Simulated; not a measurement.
### ThSiO4 (I4_1/amd) (48 atoms): geometry optimisation

The cell holds 48 atoms: 8 Th, 8 Si and 32 O. Its edges and angles: a = 7.148 Å, b = 7.148 Å, c = 12.618 Å, α = 90.0°, β = 90.0°, γ = 90.0°. It derives from ThSiO4 (I4_1/amd), repeated 1×1×2. ThSiO4, space group I4_1/amd, structure from the Crystallography Open Database, 1 x 1 x 2 conventional cells; every coordinate displaced by a Gaussian of 0.02 A; then relaxed.

* method: Kohn-Sham DFT, PBE, norm-conserving pseudopotentials, plane waves
* program: unnamed code
* settings of one run: cutoff 1142.88 eV, 2×2×1 k-mesh, fixed occupations, threads 8, repeats 1×1×1, PAW set nc
* cost: 3 runs, 3.4 min in all on 8 threads of Arm Neoverse V2, shared host (the runs of this entry)
* notes: No spin–orbit coupling is included, so levels derived from the heavy atoms are approximate.
* energy change in the relaxation: -333.6 meV/atom
* r.m.s. displacement: 0.13 Å
* largest displacement: 0.195 Å
* free energy per atom: -1107.8088 eV/atom
* density: 6.679 g/cm³
* pressure: 3.21 GPa
* r.m.s. force component: 0.00502 eV/Å
* spacing of highest filled and lowest empty level: 5.036 eV
* wall time of the 3 DFT runs: 3.4 min

Relaxation lowers the energy by 334 meV/atom and moves atoms by 0.13 Å r.m.s.; the r.m.s. force component goes from 3.7 to 0.0050 eV/Å. By the final cutoffs no bond was broken or made. From the first step to the last the energy fell by 16.011 eV, and the largest move was 0.20 Å (O24).

[Hosts, paths, dates, database ids (printed as entryN), source tags and the programs' standing remarks are cut or masked in the printed files.]
